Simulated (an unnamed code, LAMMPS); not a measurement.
**How settings change the result for amorphous 30In2O3-70HfO2 (mol %) (83 atoms)**

One fixed geometry of amorphous 30In2O3-70HfO2 (mol %) (83 atoms) is solved on a ladder of settings. A setting counts as converged where the r.m.s. difference of forces stays under 1 % of the r.m.s. force.

Method: Kohn-Sham DFT, PBE, PAW (set soft_2), plane waves, in the unnamed code.

## (1) Set-up

The cell holds 83 atoms: 14 In, 16 Hf and 53 O. Cell: a = 10.476 Å, b = 10.476 Å, c = 10.476 Å, α = 90.0°, β = 90.0°, γ = 90.0°. 83 atoms (14 Sc, 16 Zr, 53 O) placed at random at 4.52 g/cm³, melted at 5000 K for 10 ps at fixed volume with the Morse and Coulomb pair potential with partial charges (Pedone, Malavasi, Menziani, Cormack and Segre, J. Phys. Chem. B 110, 11780 (2006)). Quenched from 5000 K to 300 K at 200 K/ps and fixed volume, held 10 ps at zero pressure, then minimised at fixed cell. Then Sc was replaced by In, Zr was replaced by Hf and the cell scaled by 1.022 (the potential has no terms for the new elements, so the cell is a start for a DFT relaxation).

Before any run, some limits are plain. The quench rate of 200 K/ps far exceeds what a furnace or splat quench reaches, so expect more defects and frozen-in strain than in a real sample. The network of bonds at the start is that of the classical potential that made the cell, and needn't be the one that DFT or experiment would give. Only the Γ point is sampled in the main run, in a cell whose shortest periodic width is 10 Å. The levels lack spin–orbit coupling, which is large for the heavy elements here.

## (2) Making the structure

A classical potential makes the cell.

This step: classical MD, Morse and Coulomb pair potential with partial charges (Pedone, Malavasi, Menziani, Cormack and Segre, J. Phys. Chem. B 110, 11780 (2006)) (LAMMPS 22 Jul 2025 - Update 4).

in.lmp

```
# melt-quench of Sc14Zr16O53
units metal
atom_style charge
boundary p p p
region box block 0 10.2580 0 10.2580 0 10.2580
create_box 3 box
mass 1 44.9559   # Sc
mass 2 91.2240   # Zr
mass 3 15.9990   # O
create_atoms 1 random 14 558078 NULL overlap 1.5 maxtry 2000
create_atoms 2 random 16 558085 NULL overlap 1.5 maxtry 2000
create_atoms 3 random 53 558092 NULL overlap 1.5 maxtry 2000
pair_style hybrid/overlay pedone 5.5 coul/long 8.0
pair_coeff * * coul/long
pair_coeff 1 3 pedone 0.000333 3.144445 3.200000 2.6   # Sc-O
pair_coeff 2 3 pedone 0.206237 2.479675 2.436997 1   # Zr-O
pair_coeff 3 3 pedone 0.042395 1.379316 3.618701 22   # O-O
set type 1 charge 1.8
set type 2 charge 2.4
set type 3 charge -1.2
kspace_style pppm 1.0e-4
neigh_modify delay 0 every 1 check yes
thermo_style custom step time temp pe press density
thermo_modify norm yes
timestep 0.002
thermo 100
min_style cg
minimize 1e-4 1e-4 200 2000
reset_timestep 0
velocity all create 5000 558079 mom yes dist gaussian
fix lim all nve/limit 0.05
fix lan all langevin 5000 5000 0.2 558080 zero yes
thermo 500
run 1000 post no
# [... 10 lines left out ...]
thermo 1666
fix md all npt temp 300 300 0.2 iso 0 0 2
run 5000 post no
unfix md
thermo 100
min_style cg
minimize 0 1e-3 2000 20000
write_dump all custom glass.dump id type xs ys zs modify sort id
```

Started as:

```sh
lmp -in in.lmp -log none -nocite
```

Numbers of over 12 decimals in the logs are rounded to 6 here.

Output:

```text
LAMMPS (22 Jul 2025 - Update 4)
Created orthogonal box = (0 0 0) to (10.258 10.258 10.258)
Created 14 atoms
Created 16 atoms
Created 53 atoms
PPPM initialization ...
  G vector (1/distance) = 0.38794824
  grid = 12 12 12
  estimated relative force accuracy = 4.683347e-05
   Step          Time           Temp          PotEng         Press         Density
         0   0              0             -2.9614452      1166629.9      4.5180616
        71   0.142          0             -13.434536      14217.267      4.5180616
Minimization stats:
  Stopping criterion = energy tolerance
  Energy initial, next-to-last, final =
     -2.96144519845143  -13.4338996583323  -13.4345360620426
  Force two-norm initial, final = 293.01372 1.6651147
  Iterations, force evaluations = 71 91
   Step          Time           Temp          PotEng         Press         Density
         0   0              5000          -13.434536      66659.299      4.5180616
       500   1              2462.2219     -13.230232      87803.154      4.5180616
      1000   2              2798.8536     -13.241413      45725.408      4.5180616
   Step          Time           Temp          PotEng         Press         Density
[... 2 lines left out ...]
      2499   4.998          4366.8554     -12.817978      165692.25      4.5180616
      3332   6.664          5388.7846     -12.735215      156006.35      4.5180616
      4165   8.33           4734.0277     -12.737743      184908.45      4.5180616
      4998   9.996          4216.0732     -12.701717      186692.75      4.5180616
      5831   11.662         5053.7323     -12.864379      121553.7       4.5180616
[... 1 line left out ...]
   Step          Time           Temp          PotEng         Press         Density
[... 12 lines left out ...]
   Step          Time           Temp          PotEng         Press         Density
[... 3 lines left out ...]
     21658   43.316         310.4699      -13.536835     -6681.7326      4.5036786
     22750   45.5           330.41401     -13.535844      10945.449      4.5278971
   Step          Time           Temp          PotEng         Press         Density
     22750   45.5           330.41401     -13.535844      10945.442      4.5278971
     22772   45.544         330.41401     -13.578108     -7550.9046      4.5278971
Minimization stats:
  Stopping criterion = linesearch alpha is zero
  Energy initial, next-to-last, final =
     -13.5358436168876  -13.5781075561135  -13.5781075561135
  Force two-norm initial, final = 12.713721 0.13135535
  Iterations, force evaluations = 22 73
```

## (3) Plane-wave single point

This run is the reference for what follows, at a cutoff of 420 eV.

input.yaml

```yaml
crystal:
  lattice:
    - [10.47608, 0.0, 0.0]
    - [0.0, 10.47608, 0.0]
    - [0.0, 0.0, 10.47608]
  atoms:
    - { symbol: In, position: [0.30088, 0.6778, 0.81473] }
    - { symbol: In, position: [0.40892, 0.33134, 0.71376] }
    - { symbol: In, position: [0.30117, 0.65859, 0.26603] }
    - { symbol: In, position: [0.77557, 0.71239, 0.84396] }
    - { symbol: In, position: [0.03595, 0.89026, 0.34596] }
    - { symbol: In, position: [0.94299, 0.22399, 0.90012] }
    - { symbol: In, position: [0.057, 0.19268, 0.18024] }
    - { symbol: In, position: [0.11103, 0.45426, 0.3799] }
    - { symbol: In, position: [0.271, 0.03974, 0.85691] }
    - { symbol: In, position: [0.99934, 0.90104, 0.03283] }
    - { symbol: In, position: [0.27319, 0.40493, 0.98275] }
    - { symbol: In, position: [0.51395, 0.56771, 0.52766] }
    - { symbol: In, position: [0.59257, 0.09198, 0.4428] }
    - { symbol: In, position: [0.65692, 0.73628, 0.32598] }
    - { symbol: Hf, position: [0.65199, 0.96952, 0.71105] }
    - { symbol: Hf, position: [0.75696, 0.40658, 0.76407] }
    - { symbol: Hf, position: [0.06221, 0.51882, 0.76049] }
    - { symbol: Hf, position: [0.56133, 0.18143, 0.98481] }
    - { symbol: Hf, position: [0.32066, 0.04178, 0.21184] }
    - { symbol: Hf, position: [0.49681, 0.82468, 0.01729] }
    - { symbol: Hf, position: [0.21612, 0.13966, 0.55262] }
    - { symbol: Hf, position: [0.35095, 0.84127, 0.51223] }
    - { symbol: Hf, position: [0.87459, 0.61633, 0.51372] }
    - { symbol: Hf, position: [0.56518, 0.50613, 0.04466] }
    - { symbol: Hf, position: [0.96583, 0.54287, 0.08021] }
    - { symbol: Hf, position: [0.0322, 0.89095, 0.68671] }
    - { symbol: Hf, position: [0.41232, 0.33551, 0.31551] }
    - { symbol: Hf, position: [0.78009, 0.03961, 0.21458] }
    - { symbol: Hf, position: [0.89981, 0.20737, 0.50829] }
    - { symbol: Hf, position: [0.75639, 0.40305, 0.2835] }
    - { symbol: O, position: [0.89553, 0.87216, 0.20189] }
    - { symbol: O, position: [0.6285, 0.00635, 0.07377] }
    - { symbol: O, position: [0.26224, 0.46754, 0.76456] }
    - { symbol: O, position: [0.59804, 0.69483, 0.13754] }
    - { symbol: O, position: [0.38817, 0.25371, 0.51404] }
    - { symbol: O, position: [0.74206, 0.2036, 0.33881] }
    - { symbol: O, position: [0.93018, 0.43178, 0.90092] }
    - { symbol: O, position: [0.92181, 0.72051, 0.97996] }
    - { symbol: O, position: [0.6729, 0.93416, 0.34581] }
    - { symbol: O, position: [0.66643, 0.54852, 0.87436] }
    - { symbol: O, position: [0.46104, 0.71673, 0.3881] }
    - { symbol: O, position: [0.57468, 0.45015, 0.36478] }
    - { symbol: O, position: [0.06922, 0.98912, 0.86711] }
    - { symbol: O, position: [0.10827, 0.58501, 0.22393] }
    - { symbol: O, position: [0.11996, 0.26812, 0.99828] }
    - { symbol: O, position: [0.9007, 0.11156, 0.06673] }
    - { symbol: O, position: [0.11113, 0.71703, 0.75078] }
    - { symbol: O, position: [0.60394, 0.31685, 0.13397] }
    - { symbol: O, position: [0.73181, 0.24509, 0.8872] }
    - { symbol: O, position: [0.58216, 0.41569, 0.65505] }
    - { symbol: O, position: [0.23408, 0.94549, 0.64745] }
    - { symbol: O, position: [0.38476, 0.45899, 0.14968] }
    - { symbol: O, position: [0.52645, 0.09616, 0.80398] }
    - { symbol: O, position: [0.13758, 0.55083, 0.96046] }
    - { symbol: O, position: [0.33625, 0.86042, 0.89678] }
    - { symbol: O, position: [0.28056, 0.01374, 0.4087] }
    - { symbol: O, position: [0.8638, 0.5807, 0.71275] }
    - { symbol: O, position: [0.39411, 0.6887, 0.63936] }
    - { symbol: O, position: [0.2446, 0.23508, 0.24458] }
    - { symbol: O, position: [0.37063, 0.84974, 0.17319] }
    - { symbol: O, position: [0.8363, 0.88474, 0.74702] }
    - { symbol: O, position: [0.81973, 0.60587, 0.32193] }
    - { symbol: O, position: [0.02509, 0.06513, 0.58735] }
    - { symbol: O, position: [0.95607, 0.80414, 0.51285] }
    - { symbol: O, position: [0.7687, 0.49412, 0.10329] }
    - { symbol: O, position: [0.46074, 0.34982, 0.91703] }
    - { symbol: O, position: [0.09344, 0.27658, 0.46769] }
    - { symbol: O, position: [0.4243, 0.63257, 0.96328] }
    - { symbol: O, position: [0.37482, 0.10119, 0.02595] }
    - { symbol: O, position: [0.73319, 0.10979, 0.58677] }
    - { symbol: O, position: [0.19741, 0.77871, 0.39342] }
    - { symbol: O, position: [0.26026, 0.19745, 0.73955] }
    - { symbol: O, position: [0.30626, 0.49069, 0.39537] }
    - { symbol: O, position: [0.95464, 0.08552, 0.33505] }
    - { symbol: O, position: [0.0551, 0.5342, 0.55369] }
    - { symbol: O, position: [0.95985, 0.36918, 0.22498] }
    - { symbol: O, position: [0.91768, 0.29046, 0.70193] }
    - { symbol: O, position: [0.68341, 0.67856, 0.52854] }
    - { symbol: O, position: [0.5108, 0.95453, 0.56634] }
    - { symbol: O, position: [0.6161, 0.83201, 0.85552] }
    - { symbol: O, position: [0.83359, 0.40548, 0.47822] }
    - { symbol: O, position: [0.13091, 0.99089, 0.16187] }
    - { symbol: O, position: [0.47951, 0.14215, 0.2885] }
kpoints:
  mp_grid: { grid: [1, 1, 1] }
hamiltonian:
  xc: pbe
scf:
  occupations: { method: fermi_dirac, width: 0.05 }
output:
  forces: true
  stress: true
  populations: true
  dos:
    method: { smearing: { sigma: 0.08 } }
    de: 0.1
    projected: { site_lists: { Hf: [Hf], In: [In], O: [O] } }
  eigenvalues: true
  write_density: true
  write_potential: true
  volumetric_format: npy
```

Started as:

```sh
dft run input.yaml --threads 4 --pin off --max-ram 15872MiB --backend cpu --events-out ev --progress --plain --runs-dir out
```

Output:

```text
Engine: dft, aarch64-unknown-linux-gnu
Pseudopotentials: kind: paw
Pseudopotential: In, paw, valence charge 13, recommended cutoff 420 eV (normal), In.paw
Pseudopotential: Hf, paw, valence charge 26, recommended cutoff 420 eV (normal), Hf.paw
Pseudopotential: O, paw, valence charge 6, recommended cutoff 420 eV (normal), O.paw
Functional definition: PBE
  parameter kappa = 0.804
  parameter beta = 0.066725
  exchange = pbe_x(kappa = kappa, mu = beta*pi^2/3)
  correlation = pbe_c(beta = beta)
Crystal: 83 atoms, lattice volume = 1149.731 Å³
Basis set: ecut = 420 eV, 22575 PW (Γ), exchange–correlation on 144×144×144 points (8 copies of the dense FFT grid, shifted against one another)
Bands: 550, of which v1, the nominal top of the filled ones, is band 458 counted from 1 (457 counted from 0)
Symmetry: 1 space group operations
Space group: P1 (ITA 1), of the structure as read, at distance tolerance 1.0e-4 Å
k-points: 1
Non-local potential: In, projectors of the file, l = 0: 2, l = 1: 2, l = 2: 2, l = 3: 2
Non-local potential: Hf, projectors of the file, l = 0: 3, l = 1: 2, l = 2: 2, l = 3: 3
Non-local potential: O, projectors of the file, l = 0: 2, l = 1: 2, l = 2: 1
PAW form: soft (Blöchl's): semilocal exchange-correlation on the pseudo side does not see the compensation charge
PAW one-centre angular grid: In, 590 points (default); XC on 64 Gauss nodes
PAW one-centre angular grid: Hf, 590 points (default); XC on 64 Gauss nodes
PAW one-centre angular grid: O, 110 points (default); XC on 64 Gauss nodes
Initial density: superposition of atomic densities (neutral atoms: chi_scale 0, normalization atom), corrected by the library's trained network
Initial wavefunctions: pseudopotential atomic-orbital guess
Functional: x = pbe(κ = 0.804, μ = 0.219515), c = pbe(β = 0.066725)
SCF iter   1: F=—  HF=-360056.767175 eV  |F-HF|=—  |Δ(HF+E_count)|=         —  Δρ=3.66e-3  dr2=1.91e-1  ethr=1.77e-3  ⟨swp⟩=5.0  Hψ=1738  notcnv=0  defer=66
preconditioner: auto → Resta (q_TF=auto, 2.627 Å⁻¹)  ε∞=4.9  [insulator: Δε(μ)=1.877 eV  Ē_g=16.514 eV  σ=0.050 eV  W_gap=1.00  n_scr=364 (ndim 8)  ℏωp=32.6 eV  f_vac=0.090  D(μ)=0.00/eV (n_scr^D=0)  ε∞_Penn≈4.9]
SCF iter   2: F=—  HF=-360056.747223 eV  |F-HF|=—  |Δ(HF+E_count)|=   2.00e-2  Δρ=1.90e-3  dr2=4.10e-2  ethr=2.08e-5  ⟨swp⟩=2.0  Hψ=1027  notcnv=0  defer=81
SCF iter   3: F=—  HF=-360056.745029 eV  |F-HF|=—  |Δ(HF+E_count)|=   2.19e-3  Δρ=8.34e-4  dr2=1.36e-2  ethr=4.48e-6  ⟨swp⟩=2.0  Hψ=825  notcnv=0  defer=81
SCF iter   4: F=—  HF=-360056.744050 eV  |F-HF|=—  |Δ(HF+E_count)|=   9.79e-4  Δρ=2.70e-4  dr2=1.06e-3  ethr=1.49e-6  ⟨swp⟩=2.0  Hψ=808  notcnv=0  defer=81
SCF iter   5: F=—  HF=-360056.744203 eV  |F-HF|=—  |Δ(HF+E_count)|=   1.53e-4  Δρ=1.68e-4  dr2=3.48e-4  ethr=1.16e-7  ⟨swp⟩=2.0  Hψ=923  notcnv=0  defer=81
SCF iter   6: F=—  HF=-360056.744275 eV  |F-HF|=—  |Δ(HF+E_count)|=   7.20e-5  Δρ=5.51e-5  dr2=4.00e-5  ethr=3.80e-8  ⟨swp⟩=2.0  Hψ=923  notcnv=0  defer=81
SCF iter   7: F=—  HF=-360056.745814 eV  |F-HF|=—  |Δ(HF+E_count)|=   1.54e-3  Δρ=3.82e-5  dr2=1.68e-5  ethr=4.37e-9  ⟨swp⟩=2.0  Hψ=1007  notcnv=0  defer=85
SCF iter   8: F=—  HF=-360056.745818 eV  |F-HF|=—  |Δ(HF+E_count)|=   4.28e-6  Δρ=1.30e-5  dr2=2.49e-6  ethr=1.83e-9  ⟨swp⟩=2.0  Hψ=922  notcnv=0  defer=85
SCF iter   9: F=—  HF=-360056.745820 eV  |F-HF|=—  |Δ(HF+E_count)|=   2.26e-6  Δρ=6.84e-6  dr2=5.49e-7  ethr=2.72e-10  ⟨swp⟩=2.0  Hψ=923  notcnv=0  defer=85
SCF iter  10: F=—  HF=-360056.745820 eV  |F-HF|=—  |Δ(HF+E_count)|=   1.48e-7  Δρ=3.81e-6  dr2=1.86e-7  ethr=6.00e-11  ⟨swp⟩=2.0  Hψ=922  notcnv=0  defer=85
SCF iter  11: F=-360056.745820 eV  HF=-360056.745820 eV  |F-HF|=1.53e-8  |Δ(HF+E_count)|=   5.68e-8  Δρ=1.48e-6  dr2=3.72e-8  ethr=1.09e-11  ⟨swp⟩=15.0  Hψ=3952  notcnv=0
SCF 1 converged in 11 iterations: F = -360056.745820 eV  dr2 = 3.72e-8
  greatest PAW one-centre occupation: 0.999 electrons in one spin orbital (limit 2), on the Hf atom at site 25 (counted from 0), in its partial waves of l = 0
SCF converged after 11 iterations
Free energy (F): -360056.745820 eV
Harris-Foulkes:  -360056.745820 eV  (|F-HF|=1.53e-8)
Internal energy: -360056.745820 eV  (E = F + TS)
E sigma→0 (E₀):  -360056.745820 eV
Entropy (-TS):   -0.000000 eV (-0.000 meV/atom)
Fermi energy:    10.840312 eV
--- Per-component energies (eV) ---
  E_band       = -2541.364497
  E_kinetic    = 19314.011262
  E_local      = -141216.250332  (includes V_loc(G=0)·N_el)
  E_nonlocal   = -12161.096535
  E_hartree    = 62745.965880
  E_xc         = -11658.620885
  E_vxc        = -10556.233498  (∫ρ·V_xc dr)
  E_paw        = -177435.555401  (= ΣΔE_a)
  E_vpaw       = 16586.149517  (= ΣTr[D̂ρ^β])
  E_aug_tail   = 0.129352  (compensation charges beyond the density's cutoff)
  E_ewald      = -99645.329162
  E_smearing   = -0.000000  (= −TS)
  E_closure    = -0.000000  (closes the sum)
  Σ components = -360056.745820   (vs F -360056.745820, Δ=0.00e0)
--- Forces (eV/Å), atoms counted from 1 ---
  atom   1  In     0.33836702     0.18825180     0.09912334
  atom   2  In     0.49341229    -0.25144429    -0.49814906
  atom   3  In     0.13516838    -0.15572663    -0.73735959
  atom   4  In    -0.07899417     0.34127455     0.33756958
  atom   5  In     0.37344526     0.39054439     0.15723821
  atom   6  In     0.30538721    -0.27585558     0.01138220
  atom   7  In     0.14800212     0.36870367     0.37575212
  atom   8  In    -0.37400490    -0.50658987    -0.14405263
  atom   9  In     0.50460397    -0.00470748     0.26374144
  atom  10  In     0.01678881     0.45855713    -0.20988778
  atom  11  In    -0.56892797    -0.32533222     0.56192296
  atom  12  In     0.25882521    -0.43984085     0.28653175
  atom  13  In    -0.77839148     0.46151164    -0.09382365
  atom  14  In     0.34042912     0.22274677    -0.16228898
[...]
atom  82  O      0.83270467    -0.06684416     0.22226567
  atom  83  O     -0.72456917     0.32276981    -0.16352688
  max |Σ_I F_I| component: 5.94e-5 eV/Å
--- Stress (GPa, compression-positive) ---
       -7.627023      -0.822160      -1.717428
       -0.822160      -8.840061      -0.056358
       -1.717428      -0.056358      -5.556132
  P = ⅓ Tr σ = -7.3411 GPa (-73.411 kbar)
--- Band table (eV) ---
  k-point 0: bands = ["-51.7747", "-51.6151", "-51.5577", "-51.5498", [... 534 levels ...], "17.4336", "17.5046", "17.5484", "17.5871", "17.6268", "17.6949", "17.7498", "17.8590", "17.8863", "17.9225", "18.0193", "18.1049"]
--- Löwdin populations: 83 sites ---
  site symbol       q [e]
     0     In     11.8320
     1     In     11.8541
     2     In     11.8453
[...]
82      O      6.6996
  spilling = 0.002948 (of n_electrons = 916.000000)
```

It took 41 s on 4 threads of Arm Neoverse V1, shared host; peak memory 1.9 GiB.

In the SCF lines HF is the Harris–Foulkes energy and dr2 the Hartree energy of the density residual, in eV; the loop may stop once dr2 is under the threshold and the program's other checks hold. Hψ counts applications of the Hamiltonian.

Read from the output:

```
free energy                                      : -360056.7458 eV
free energy per atom                             : -4338.0331 eV/atom
SCF cycles                                       : 11
pressure                                         : -7.341 GPa
r.m.s. force component                           : 0.5264 eV/Å
longest force                                    : 2.398 eV/Å
Fermi energy                                     : 10.84 eV
gap (highest filled to lowest empty level) : 1.816 eV
spilling of the projection                       : 0.002948
```

The r.m.s. force component of 0.53 eV/Å and the pressure of -7.3 GPa set the scale for the differences below.

(Part 1 of 3 ends here.)

[Logs are printed without paths, hosts, clocks, repeated set-up lines and the standing remarks that a program may print on its own settings, such as how far it seeks lower states.]

[Hosts, paths, dates, database ids (printed as entryN), source tags and the programs' standing remarks are cut or masked in the printed files.]
